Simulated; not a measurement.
# The self-interstitial O_i (8-fold void) in CaO (Fm-3m) at charge 0

Wanted: the geometry of O_i (8-fold void) at charge 0 in CaO (Fm-3m), and the states that it brings. We take a cell of 54 host atoms with 1 O put in.

Calculated with an electronic-structure code; plane-wave PAW DFT, r2SCAN; relaxation and single points of a defect supercell.

## (1) Set-up

The cell holds 55 atoms: 27 Ca and 28 O. Cell: a = 10.173 Å, b = 10.173 Å, c = 10.173 Å, α = 60.0°, β = 60.0°, γ = 60.0°. It derives from CaO (space group Fm-3m). Nearest the centre at fractional (0.083, 0.750, 0.750): O55 at 0.00 Å, O54 at 2.08 Å, Ca17 at 2.08 Å, Ca5 at 2.08 Å, O16 at 2.08 Å, O12 at 2.08 Å, Ca13 at 2.08 Å, Ca35 at 2.08 Å.

Known beforehand: the electronic dielectric constant, 3.85, and the static one, 16.67, computed on the host (DFPT, PBEsol, on the r2SCAN cell), and a cell off the functional's own equilibrium shifts the ionic part.

The cell's shortest repeat is 10.2 Å.

The total moment is held at 2 μB.

## (2) Relaxing the atoms, r2SCAN

Random displacements of about 0.05 Å break the site symmetry at the start, so that the relaxation can reach a distorted minimum if there is one. Forces are taken at one point at (¼, ¼, ¼). The moment is locked at 2 μB to get this spin state; other moments, where tried, are runs of their own.

The input, q0_M2.relax/input.yaml:

```yaml
crystal:
  lattice:
    - [0.0, 7.19307716, 7.19307716]
    - [7.19307716, 0.0, 7.19307716]
    - [7.19307716, 7.19307716, 0.0]
  atoms:
    - { symbol: Ca, position: [0.0, 0.0, 0.0] }
    - { symbol: O, position: [0.16666667, 0.16666667, 0.16666667] }
    - { symbol: Ca, position: [0.0, 0.0, 0.33333333] }
    - { symbol: O, position: [0.16666667, 0.16666667, 0.5] }
    - { symbol: Ca, position: [0.0, 0.0, 0.66666667] }
    - { symbol: O, position: [0.16666667, 0.16666667, 0.83333333] }
    - { symbol: Ca, position: [0.0, 0.33333333, 0.0] }
    - { symbol: O, position: [0.16666667, 0.5, 0.16666667] }
    - { symbol: Ca, position: [0.0, 0.33333333, 0.33333333] }
    - { symbol: O, position: [0.16666667, 0.5, 0.5] }
    - { symbol: Ca, position: [0.0, 0.33333333, 0.66666667] }
    - { symbol: O, position: [0.16666667, 0.5, 0.83333333] }
    - { symbol: Ca, position: [0.0, 0.66666667, 0.0] }
    - { symbol: O, position: [0.16666667, 0.83333333, 0.16666667] }
    - { symbol: Ca, position: [0.0, 0.66666667, 0.33333333] }
    - { symbol: O, position: [0.16666667, 0.83333333, 0.5] }
    - { symbol: Ca, position: [0.0, 0.66666667, 0.66666667] }
    - { symbol: O, position: [0.16666667, 0.83333333, 0.83333333] }
    - { symbol: Ca, position: [0.33333333, 0.0, 0.0] }
    - { symbol: O, position: [0.5, 0.16666667, 0.16666667] }
    - { symbol: Ca, position: [0.33333333, 0.0, 0.33333333] }
    - { symbol: O, position: [0.5, 0.16666667, 0.5] }
    - { symbol: Ca, position: [0.33333333, 0.0, 0.66666667] }
    - { symbol: O, position: [0.5, 0.16666667, 0.83333333] }
    - { symbol: Ca, position: [0.33333333, 0.33333333, 0.0] }
    - { symbol: O, position: [0.5, 0.5, 0.16666667] }
    - { symbol: Ca, position: [0.33333333, 0.33333333, 0.33333333] }
    - { symbol: O, position: [0.5, 0.5, 0.5] }
    - { symbol: Ca, position: [0.33333333, 0.33333333, 0.66666667] }
    - { symbol: O, position: [0.5, 0.5, 0.83333333] }
    - { symbol: Ca, position: [0.33333333, 0.66666667, 0.0] }
    - { symbol: O, position: [0.5, 0.83333333, 0.16666667] }
    - { symbol: Ca, position: [0.33333333, 0.66666667, 0.33333333] }
    - { symbol: O, position: [0.5, 0.83333333, 0.5] }
    - { symbol: Ca, position: [0.33333333, 0.66666667, 0.66666667] }
    - { symbol: O, position: [0.5, 0.83333333, 0.83333333] }
    - { symbol: Ca, position: [0.66666667, 0.0, 0.0] }
    - { symbol: O, position: [0.83333333, 0.16666667, 0.16666667] }
    - { symbol: Ca, position: [0.66666667, 0.0, 0.33333333] }
    - { symbol: O, position: [0.83333333, 0.16666667, 0.5] }
    - { symbol: Ca, position: [0.66666667, 0.0, 0.66666667] }
    - { symbol: O, position: [0.83333333, 0.16666667, 0.83333333] }
    - { symbol: Ca, position: [0.66666667, 0.33333333, 0.0] }
    - { symbol: O, position: [0.83333333, 0.5, 0.16666667] }
    - { symbol: Ca, position: [0.66666667, 0.33333333, 0.33333333] }
    - { symbol: O, position: [0.83333333, 0.5, 0.5] }
    - { symbol: Ca, position: [0.66666667, 0.33333333, 0.66666667] }
    - { symbol: O, position: [0.83333333, 0.5, 0.83333333] }
    - { symbol: Ca, position: [0.66666667, 0.66666667, 0.0] }
    - { symbol: O, position: [0.83333333, 0.83333333, 0.16666667] }
    - { symbol: Ca, position: [0.66666667, 0.66666667, 0.33333333] }
    - { symbol: O, position: [0.83333333, 0.83333333, 0.5] }
    - { symbol: Ca, position: [0.66666667, 0.66666667, 0.66666667] }
    - { symbol: O, position: [0.83333333, 0.83333333, 0.83333333] }
    - { symbol: O, position: [0.083333, 0.75, 0.75] }
  host:
    repeats: [3, 3, 3]
    atoms:
      - { symbol: Ca, position: [0.0, 0.0, 0.0] }
      - { symbol: O, position: [0.5, 0.5, 0.5] }
basis:
  ecutwfc: 500
  xc_grid: 2
hamiltonian:
  xc: r2scan
  pseudopotentials: { kind: paw, paw: { folder: soft_1 } }
kpoints:
  mp_grid: { grid: [1, 1, 1], shift: [0.25, 0.25, 0.25] }
magnetization:
  spin_polarized: true
  initial_magnetization: 2
  spin_locking: { lock_magnetization: hard }
scf:
  occupations: { method: fixed }
  max_iter: 60
output:
  forces: true
  charged_corrections:
    epsilon: 3.85
    static_epsilon: 16.67
    defect_position: [0.083333, 0.75, 0.75]
relax:
  f_tol: 0.02
  max_steps: 80
  random_displacement: { amplitude: 0.05, seed: 7813 }
checkpoint:
  write: "../q0_M2.relax.run"
  compress: false
  write_wavefunctions: true
  write_every: 100000
```

Run with:

```console
$ dft run input.yaml --threads 4 --pin off --max-ram 15073MiB --backend cpu --events-out ev --progress --plain --runs-dir out
```

Numbers of over 12 decimals in the logs are rounded to 6 here.

Log:

```text
[... repeated set-up lines and file paths are left out, and long positions are rounded to six places ...]
Warning: This run holds its total moment fixed (magnetization.spin_locking.lock_magnetization: hard) and mixes its density by anderson or broyden (scf.mixing.algorithm, typed or taken by auto). [...]
Engine: dft, aarch64-unknown-linux-gnu
Pseudopotentials: kind: paw
Pseudopotential: Ca, paw, valence charge 10, recommended cutoff 500 eV (meta_gga), soft_1/Ca.paw
Pseudopotential: O, paw, valence charge 6, recommended cutoff 500 eV (meta_gga), soft_1/O.paw
Functional definition: r2SCAN
  parameter k0 = 0.174
  parameter k1 = 0.065
  parameter a1 = 4.9479
  exchange = r2scan_x(k0 = k0, k1 = k1, a1 = a1)
  correlation = r2scan_c
Crystal: 55 atoms, lattice volume = 744.345 Å³
Basis set: ecut = 500 eV, 18883 PW (Γ), exchange–correlation on 150×150×150 points (8 copies of the dense FFT grid, shifted against one another)
Bands: 275, of which v1, the nominal top of the filled ones, is band 219 counted from 1 (218 counted from 0)
Symmetry: 1 space group operations
k-points: 1
Non-local potential: Ca, projectors of the file, l = 0: 3, l = 1: 2, l = 2: 2
Non-local potential: O, projectors of the file, l = 0: 2, l = 1: 2, l = 2: 1
PAW form: soft (Blöchl's): semilocal exchange-correlation on the pseudo side does not see the compensation charge
PAW frozen core: Ca, regenerated for the run's functional (the file was generated under x = pbe(κ = 0.804, μ = 0.219515), c = pbe(β = 0.066725))
PAW frozen core: O, regenerated for the run's functional (the file was generated under x = pbe(κ = 0.804, μ = 0.219515), c = pbe(β = 0.066725))
PAW one-centre angular grid: Ca, 302 points (default); XC on 160 Gauss nodes
PAW one-centre angular grid: O, 302 points (default); XC on 160 Gauss nodes
Initial density: superposition of atomic densities (chi_scale 0.1, normalization cell, long waves kept (reshape's long-wave potential 0.32 eV rms))
Starting moments: Σ|m| = 2 μB on 55 of 55 sites
Initial wavefunctions: pseudopotential atomic-orbital guess
Functional: x = r2scan, c = r2scan; τ floored in thin density (d = 2e-4 eV/Å³)
SCF iter   1: F=—  HF=-65207.082974 eV  |F-HF|=—  |Δ(HF+E_count)|=         —  Δρ=5.18e-2 (↑4.55e-2 ↓5.18e-2)  dr2=7.59e1  dr2_τ=4.42e-1  dr2_m=5.00e-1  M=2.000 μB ∫|m|=2.022 μB  β_m=1.20  ethr=3.10e-3  ⟨swp⟩=7.0  Hψ=2334  notcnv=0  defer=108
preconditioner: auto → Resta (q_TF=auto, 2.498 Å⁻¹)  ε∞=3.2  [insulator: Δε(μ)=0.251 eV  Ē_g=18.045 eV  n_scr=180 (ndim 8)  ℏωp=26.7 eV  f_vac=0.000  ε∞_Penn≈3.2]
spin=Collinear: Resta preconditioning applied to the charge; magnetization (m = ρ↑ − ρ↓) channel mixes plain (no charge-response kernel on spin).
SCF iter   2: F=—  HF=-65199.348374 eV  |F-HF|=—  |Δ(HF+E_count)|=    7.73e0  Δρ=2.05e-2 (↑2.05e-2 ↓2.04e-2)  dr2=1.18e1  dr2_τ=3.28e-1  dr2_m=1.87e-1  M=2.000 μB ∫|m|=2.116 μB  β_m=1.20  ethr=3.10e-3  ⟨swp⟩=4.0  Hψ=1146  notcnv=0  defer=106  κ⁻¹=1.0e0(r=1)
SCF iter   3: F=—  HF=-65199.063624 eV  |F-HF|=—  |Δ(HF+E_count)|=   2.85e-1  Δρ=1.32e-2 (↑1.32e-2 ↓1.31e-2)  dr2=5.50e0  dr2_τ=5.78e-2  dr2_m=6.95e-3  M=2.000 μB ∫|m|=2.210 μB  β_m=1.20  ethr=2.69e-3  ⟨swp⟩=2.0  Hψ=872  notcnv=0  defer=105  κ⁻¹=3.7e-2(r=2)
SCF iter   4: F=—  HF=-65200.301740 eV  |F-HF|=—  |Δ(HF+E_count)|=    1.24e0  Δρ=6.53e-3 (↑6.49e-3 ↓6.53e-3)  dr2=1.29e0  dr2_τ=1.66e-2  dr2_m=2.02e-3  M=2.000 μB ∫|m|=2.220 μB  β_m=1.20  ethr=1.25e-3  ⟨swp⟩=2.5  Hψ=939  notcnv=0  defer=104  κ⁻¹=9.4e-3(r=3)
SCF iter   5: F=—  HF=-65200.750809 eV  |F-HF|=—  |Δ(HF+E_count)|=   4.49e-1  Δρ=3.14e-3 (↑3.04e-3 ↓3.14e-3)  dr2=1.61e-1  dr2_τ=4.80e-3  dr2_m=2.39e-3  M=2.000 μB ∫|m|=2.203 μB  β_m=1.20  ethr=2.94e-4  ⟨swp⟩=3.0  Hψ=853  notcnv=0  defer=107  κ⁻¹=1.9e-3(r=4)
SCF iter   6: F=—  HF=-65200.786445 eV  |F-HF|=—  |Δ(HF+E_count)|=   3.56e-2  Δρ=1.94e-3 (↑1.94e-3 ↓1.91e-3)  dr2=6.22e-2  dr2_τ=1.62e-3  dr2_m=2.64e-4  M=2.000 μB ∫|m|=2.205 μB  β_m=1.20  ethr=3.67e-5  ⟨swp⟩=2.0  Hψ=868  notcnv=0  defer=108  κ⁻¹=4.7e-4(r=5)
SCF iter   7: F=—  HF=-65200.804830 eV  |F-HF|=—  |Δ(HF+E_count)|=   1.84e-2  Δρ=7.88e-4 (↑5.44e-4 ↓7.88e-4)  dr2=8.68e-3  dr2_τ=2.53e-4  dr2_m=4.33e-4  M=2.000 μB ∫|m|=2.207 μB  β_m=1.20  ethr=1.42e-5  ⟨swp⟩=2.5  Hψ=625  notcnv=0  defer=108  κ⁻¹=8.6e-5(r=6)
SCF iter   8: F=—  HF=-65200.808316 eV  |F-HF|=—  |Δ(HF+E_count)|=   3.49e-3  Δρ=2.61e-4 (↑2.55e-4 ↓2.61e-4)  dr2=1.01e-3  dr2_τ=4.31e-5  dr2_m=3.76e-5  M=2.000 μB ∫|m|=2.204 μB  β_m=1.20  ethr=1.98e-6  ⟨swp⟩=2.0  Hψ=732  notcnv=0  defer=108  κ⁻¹=4.5e-5(r=7)
SCF iter   9: F=—  HF=-65200.809234 eV  |F-HF|=—  |Δ(HF+E_count)|=   9.18e-4  Δρ=1.77e-4 (↑1.62e-4 ↓1.77e-4)  dr2=3.29e-4  dr2_τ=1.89e-5  dr2_m=6.25e-6  M=2.000 μB ∫|m|=2.204 μB  β_m=1.20  ethr=2.31e-7  ⟨swp⟩=2.0  Hψ=890  notcnv=0  defer=108  κ⁻¹=3.0e-6(r=8)
SCF iter  10: F=—  HF=-65200.809551 eV  |F-HF|=—  |Δ(HF+E_count)|=   3.16e-4  Δρ=1.00e-4 (↑9.96e-5 ↓1.00e-4)  dr2=1.02e-4  dr2_τ=6.43e-6  dr2_m=1.35e-6  M=2.000 μB ∫|m|=2.204 μB  β_m=1.20  ethr=7.50e-8  ⟨swp⟩=2.0  Hψ=727  notcnv=0  defer=108  κ⁻¹=1.2e-5(r=8)
SCF iter  11: F=—  HF=-65200.809699 eV  |F-HF|=—  |Δ(HF+E_count)|=   1.49e-4  Δρ=2.86e-5 (↑2.86e-5 ↓2.75e-5)  dr2=9.52e-6  dr2_τ=4.01e-7  dr2_m=1.74e-7  M=2.000 μB ∫|m|=2.203 μB  β_m=1.20  ethr=2.33e-8  ⟨swp⟩=2.0  Hψ=892  notcnv=0  defer=108  κ⁻¹=3.8e-6(r=8)
SCF iter  12: F=-65200.809707 eV  HF=-65200.809707 eV  |F-HF|=5.77e-7  |Δ(HF+E_count)|=   7.42e-6  Δρ=1.15e-5 (↑8.35e-6 ↓1.15e-5)  dr2=1.29e-6  dr2_τ=4.07e-8  dr2_m=1.22e-7  M=2.000 μB ∫|m|=2.203 μB  ethr=2.17e-9  ⟨swp⟩=3.0  Hψ=1380  notcnv=0
SCF 1 converged in 12 iterations: F = -65200.809707 eV  dr2 = 1.29e-6
  greatest PAW one-centre occupation: 0.995 electrons in one spin orbital (limit 2), on the Ca atom at site 12 (counted from 0), in its partial waves of l = 0
relax step   1: F+E_penalty+E_count = -65200.80970733 eV  Δ(F+E_penalty+E_count) = +0.000e0 eV  max|allowed force component| = 1.996e0 eV/Å  Δτ_max = 0.0000 Å  (12 SCF iters, dr2 threshold 1.00e-5 eV, accepted)
[... the SCF cycles and remarks between the steps are left out from here to the last step ...]
relax step   2: F+E_penalty+E_count = -65202.63624176 eV  Δ(F+E_penalty+E_count) = -1.827e0 eV  max|allowed force component| = 6.781e-1 eV/Å  Δτ_max = 0.1971 Å  (8 SCF iters, dr2 threshold 1.00e-4 eV, accepted)
relax step   3: F+E_penalty+E_count = -65203.05529950 eV  Δ(F+E_penalty+E_count) = -4.191e-1 eV  max|allowed force component| = 5.294e-1 eV/Å  Δτ_max = 0.2000 Å  (9 SCF iters, dr2 threshold 2.87e-5 eV, accepted)
relax step   4: F+E_penalty+E_count = -65203.06159393 eV  Δ(F+E_penalty+E_count) = -6.294e-3 eV  max|allowed force component| = 6.699e-1 eV/Å  Δτ_max = 0.1706 Å  (9 SCF iters, dr2 threshold 3.24e-5 eV, accepted)
relax step   5: F+E_penalty+E_count = -65203.09349222 eV  Δ(F+E_penalty+E_count) = -3.190e-2 eV  max|allowed force component| = 3.614e-1 eV/Å  Δτ_max = 0.1945 Å  (8 SCF iters, dr2 threshold 1.00e-4 eV, accepted)
relax step   6: F+E_penalty+E_count = -65203.12157454 eV  Δ(F+E_penalty+E_count) = -2.808e-2 eV  max|allowed force component| = 8.590e-2 eV/Å  Δτ_max = 0.0654 Å  (8 SCF iters, dr2 threshold 3.80e-5 eV, accepted)
relax step   7: F+E_penalty+E_count = -65203.12300033 eV  Δ(F+E_penalty+E_count) = -1.426e-3 eV  max|allowed force component| = 1.429e-2 eV/Å  Δτ_max = 0.0089 Å  (8 SCF iters, dr2 threshold 4.61e-7 eV, accepted)
iter 1 solved again at ethr=2.00e-11 eV; its pass at ethr=3.10e-3 eV (dr2=8.75e-8 eV) is discarded
SCF iter   1: F=—  HF=-65203.123000 eV  |F-HF|=—  |Δ(HF+E_count)|=         —  Δρ=2.69e-6 (↑2.21e-6 ↓2.69e-6)  dr2=8.73e-8  dr2_τ=2.64e-9  dr2_m=2.81e-9  M=2.000 μB ∫|m|=2.254 μB  β_m=1.20  ethr=2.00e-11  ⟨swp⟩=1.0  Hψ=1362  notcnv=0  defer=98
SCF iter   2: F=-65203.123000 eV  HF=-65203.123000 eV  |F-HF|=1.92e-8  |Δ(HF+E_count)|=   1.87e-8  Δρ=1.72e-6 (↑1.71e-6 ↓1.72e-6)  dr2=4.43e-8  dr2_τ=1.11e-9  dr2_m=9.84e-11  M=2.000 μB ∫|m|=2.254 μB  ethr=1.99e-11  ⟨swp⟩=3.0  Hψ=1190  notcnv=0
SCF 8 converged in 2 iterations: F = -65203.123000 eV  dr2 = 4.43e-8
relax step   8: F+E_penalty+E_count = -65203.12300034 eV  Δ(F+E_penalty+E_count) = -1.492e-8 eV  max|allowed force component| = 1.430e-2 eV/Å  Δτ_max = 0.0000 Å  (2 SCF iters, accepted)
NSCF: frozen V_eff on 1 k-points
the band table was solved once a step of the walk had ended and its energy, with any forces and stress, was formed, with the checks that follow a solve (2501 applications of the Hamiltonian). They found nothing against the state; [...]
iter 1 solved again at ethr=1.02e-11 eV; its pass at ethr=3.10e-3 eV (dr2=4.45e-8 eV) is discarded
SCF iter   1: F=—  HF=-65203.123000 eV  |F-HF|=—  |Δ(HF+E_count)|=         —  Δρ=1.72e-6 (↑1.71e-6 ↓1.72e-6)  dr2=4.43e-8  dr2_τ=1.11e-9  dr2_m=9.80e-11  M=2.000 μB ∫|m|=2.254 μB  β_m=1.20  ethr=1.02e-11  ⟨swp⟩=1.0  Hψ=1532  notcnv=0
SCF iter   2: F=-65203.123000 eV  HF=-65203.123000 eV  |F-HF|=1.34e-8  |Δ(HF+E_count)|=   1.17e-8  Δρ=1.26e-6 (↑1.26e-6 ↓1.26e-6)  dr2=2.35e-8  dr2_τ=6.35e-10  dr2_m=4.17e-11  M=2.000 μB ∫|m|=2.254 μB  ethr=1.01e-11  ⟨swp⟩=2.5  Hψ=999  notcnv=0
SCF 9 converged in 2 iterations: F = -65203.123000 eV  dr2 = 2.35e-8
NSCF: frozen V_eff on 1 k-points
the band table was solved once a step of the walk had ended and its energy, with any forces and stress, was formed, with the checks that follow a solve (1759 applications of the Hamiltonian). They found nothing against the state; [...]
SCF converged after 2 iterations
Stability not checked: this state was not tested for a lower state beside it, because the mixer in use, unlike msr1, does not test its closes by its own steps (another_mixer; see scf.mixing.algorithm and scf.lower_state_search)
Magnetization: 2.0000 μB (220.0000 up, 218.0000 down)
Absolute magnetization: 2.2615 μB (∫|ρ↑−ρ↓|, with the PAW one-centre terms)
Spin contamination: 0.0182 ħ² per cell (⟨S²⟩ above its minimum at these occupations)
Per-site moments (μB) at R_I (Å): [(0.000188371, 0.959151), (0.00219633, 0.982862), (-1.400018353540052e-5, 0.943754), [... 52 left out ...]
Free energy (F): -65203.123000 eV
Harris-Foulkes:  -65203.123000 eV  (|F-HF|=1.34e-8)
Internal energy: -65203.123000 eV  (E = F + TS)
E sigma→0 (E₀):  -65203.123000 eV
Fermi energy:    7.795255 (↑ 7.483496, ↓ 7.795255) eV
--- Per-component energies (eV) ---
  E_band       = -3002.840315
  E_kinetic    = 11702.549292
  E_local      = -24201.989631  (includes V_loc(G=0)·N_el)
  E_nonlocal   = 3870.951626
  E_hartree    = 8042.724860
  E_xc         = -5477.708884
  E_vxc        = -7800.843967  (∫ρ·V_xc dr)
  E_paw        = -28132.248696  (= ΣΔE_a)
  E_vpaw       = -3137.965773  (= ΣTr[D̂ρ^β])
  E_aug_tail   = 0.007452  (compensation charges beyond the density's cutoff)
  E_vtau       = 479.001011  (kinetic-family band-sum trace: ∫τ·v_τ [+ j·A + Jᵃ·Aᵃ] dr)
  E_ewald      = -31000.556700
  E_core_change = -6.852321  (= ΣΔE_core)
  E_smearing   = -0.000000  (= −TS)
  E_closure    = -0.000000  (closes the sum)
  Σ components = -65203.123000   (vs F -65203.123000, Δ=0.00e0)
--- Forces (eV/Å), atoms counted from 1 ---
  atom   1  Ca     0.00222354    -0.00354275     0.00296352
  atom   2  O      0.00099322    -0.00260964     0.00243257
  [... 2 atoms left out ...]
  atom   5  Ca     0.00103132    -0.00238296     0.00213315
  [... 6 atoms left out ...]
  atom  12  O     -0.01526812     0.00891081    -0.00065242
  atom  13  Ca    -0.01489911    -0.01326010     0.01278534
  [... 2 atoms left out ...]
  atom  16  O      0.01173991     0.01092581    -0.00962303
  atom  17  Ca     0.00922397     0.00796410     0.00429050
  atom  18  O     -0.00484606    -0.00642114     0.00029692
  [... 16 atoms left out ...]
  atom  35  Ca     0.00210334    -0.00048336    -0.00013229
  [... 12 atoms left out ...]
  atom  48  O      0.00046790     0.00123689     0.00167324
  [... 5 atoms left out ...]
  atom  54  O      0.00609414    -0.01076637     0.00374343
  atom  55  O     -0.00514725    -0.01322863     0.01238269
  max |Σ_I F_I| component: 5.25e-2 eV/Å
--- Band table (eV) ---
  k-point 0 ↑: bands = ["-31.5020", "-31.4751", "-31.4595", "-31.4540", [... 267 left out ...] "16.0056", "16.0072", "16.0187", "16.0384"]
  k-point 0 ↓: bands = ["-31.5006", "-31.4733", "-31.4583", "-31.4527", [... 267 left out ...] "16.0119", "16.0144", "16.0323", "16.0516"]
--- Relaxed structure (8 steps of the walk, 8 accepted, 0 SCFs on fresh bases) ---
  F+E_penalty+E_count = -65203.12300034 eV   max|allowed force component| = 1.430e-2 eV/Å
  atoms:
    - { symbol: Ca, position: [-0.000159, 0.002032, -0.000122] }
    - { symbol: O, position: [0.166952, 0.169036, 0.164129] }
    [... 2 atoms left out ...]
    - { symbol: Ca, position: [0.001383, 0.001842, 0.661964] }
    [... 6 atoms left out ...]
    - { symbol: O, position: [0.179761, 0.473969, 0.834550] }
    - { symbol: Ca, position: [-0.012658, 0.653495, 0.039233] }
    [... 2 atoms left out ...]
    - { symbol: O, position: [0.175976, 0.842004, 0.473022] }
    - { symbol: Ca, position: [0.001714, 0.667709, 0.661849] }
    - { symbol: O, position: [0.178891, 0.844850, 0.834848] }
    [... 16 atoms left out ...]
    - { symbol: Ca, position: [0.336143, 0.667294, 0.661812] }
    [... 12 atoms left out ...]
    - { symbol: O, position: [0.834738, 0.500703, 0.831420] }
    [... 5 atoms left out ...]
    - { symbol: O, position: [0.807932, 0.845727, 0.834611] }
    - { symbol: O, position: [0.070565, 0.736112, 0.790515] }
```

Wall time 4.6 min (4 threads of Arm Neoverse V1, shared host); peak memory 3.2 GiB.

Step by step:

```
step  energy less that of the first step (eV)  largest force component (eV/Å)
   1                                   0.0000                          1.9960
   2                                  -1.8265                          0.6781
   3                                  -2.2456                          0.5294
   4                                  -2.2519                          0.6699
   5                                  -2.2838                          0.3614
   6                                  -2.3119                          0.0859
   7                                  -2.3133                          0.0143
   8                                  -2.3133                          0.0143
```

The atoms that moved most (Å, from the sites as typed, ahead of the random displacement, the mean shift of all atoms taken out):

```
atom      dx      dy      dz  length
 O55   0.194   0.197  -0.192   0.337
Ca13   0.190   0.189  -0.186   0.326
 O16  -0.129  -0.130   0.129   0.224
 O54   0.101  -0.176  -0.094   0.224
 O12  -0.176   0.100  -0.094   0.223
 O18   0.096   0.096   0.170   0.218
Ca15   0.035   0.035   0.006   0.050
Ca51   0.035  -0.007  -0.035   0.050
```

The largest force component ends at 0.0143 eV/Å, within the tolerance of 0.02 eV/Å. The energy fell by 2.31 eV, counted from the randomly displaced start.

Neighbours of O55 at the end:

```
atom  distance (Å)
Ca13         2.066
 O18         2.204
 O12         2.211
 O54         2.215
Ca35         2.234
 Ca5         2.235
Ca17         2.237
 O16         2.637
```

[end of part 1 of 2]

[Logs are printed without paths, hosts, clocks, repeated set-up lines and the standing remarks that a program may print on its own settings, such as how far it seeks lower states.]

[Hosts, paths, dates, database ids (printed as entryN), source tags and the programs' standing remarks are cut or masked in the printed files.]

[A defect's name tells the site on which it was built; relaxed atoms can leave that site.]

[For some hosts the program warned that the k-mesh of the response run may be too coarse for force constants and the static dielectric constant; such warnings are not shown here.]
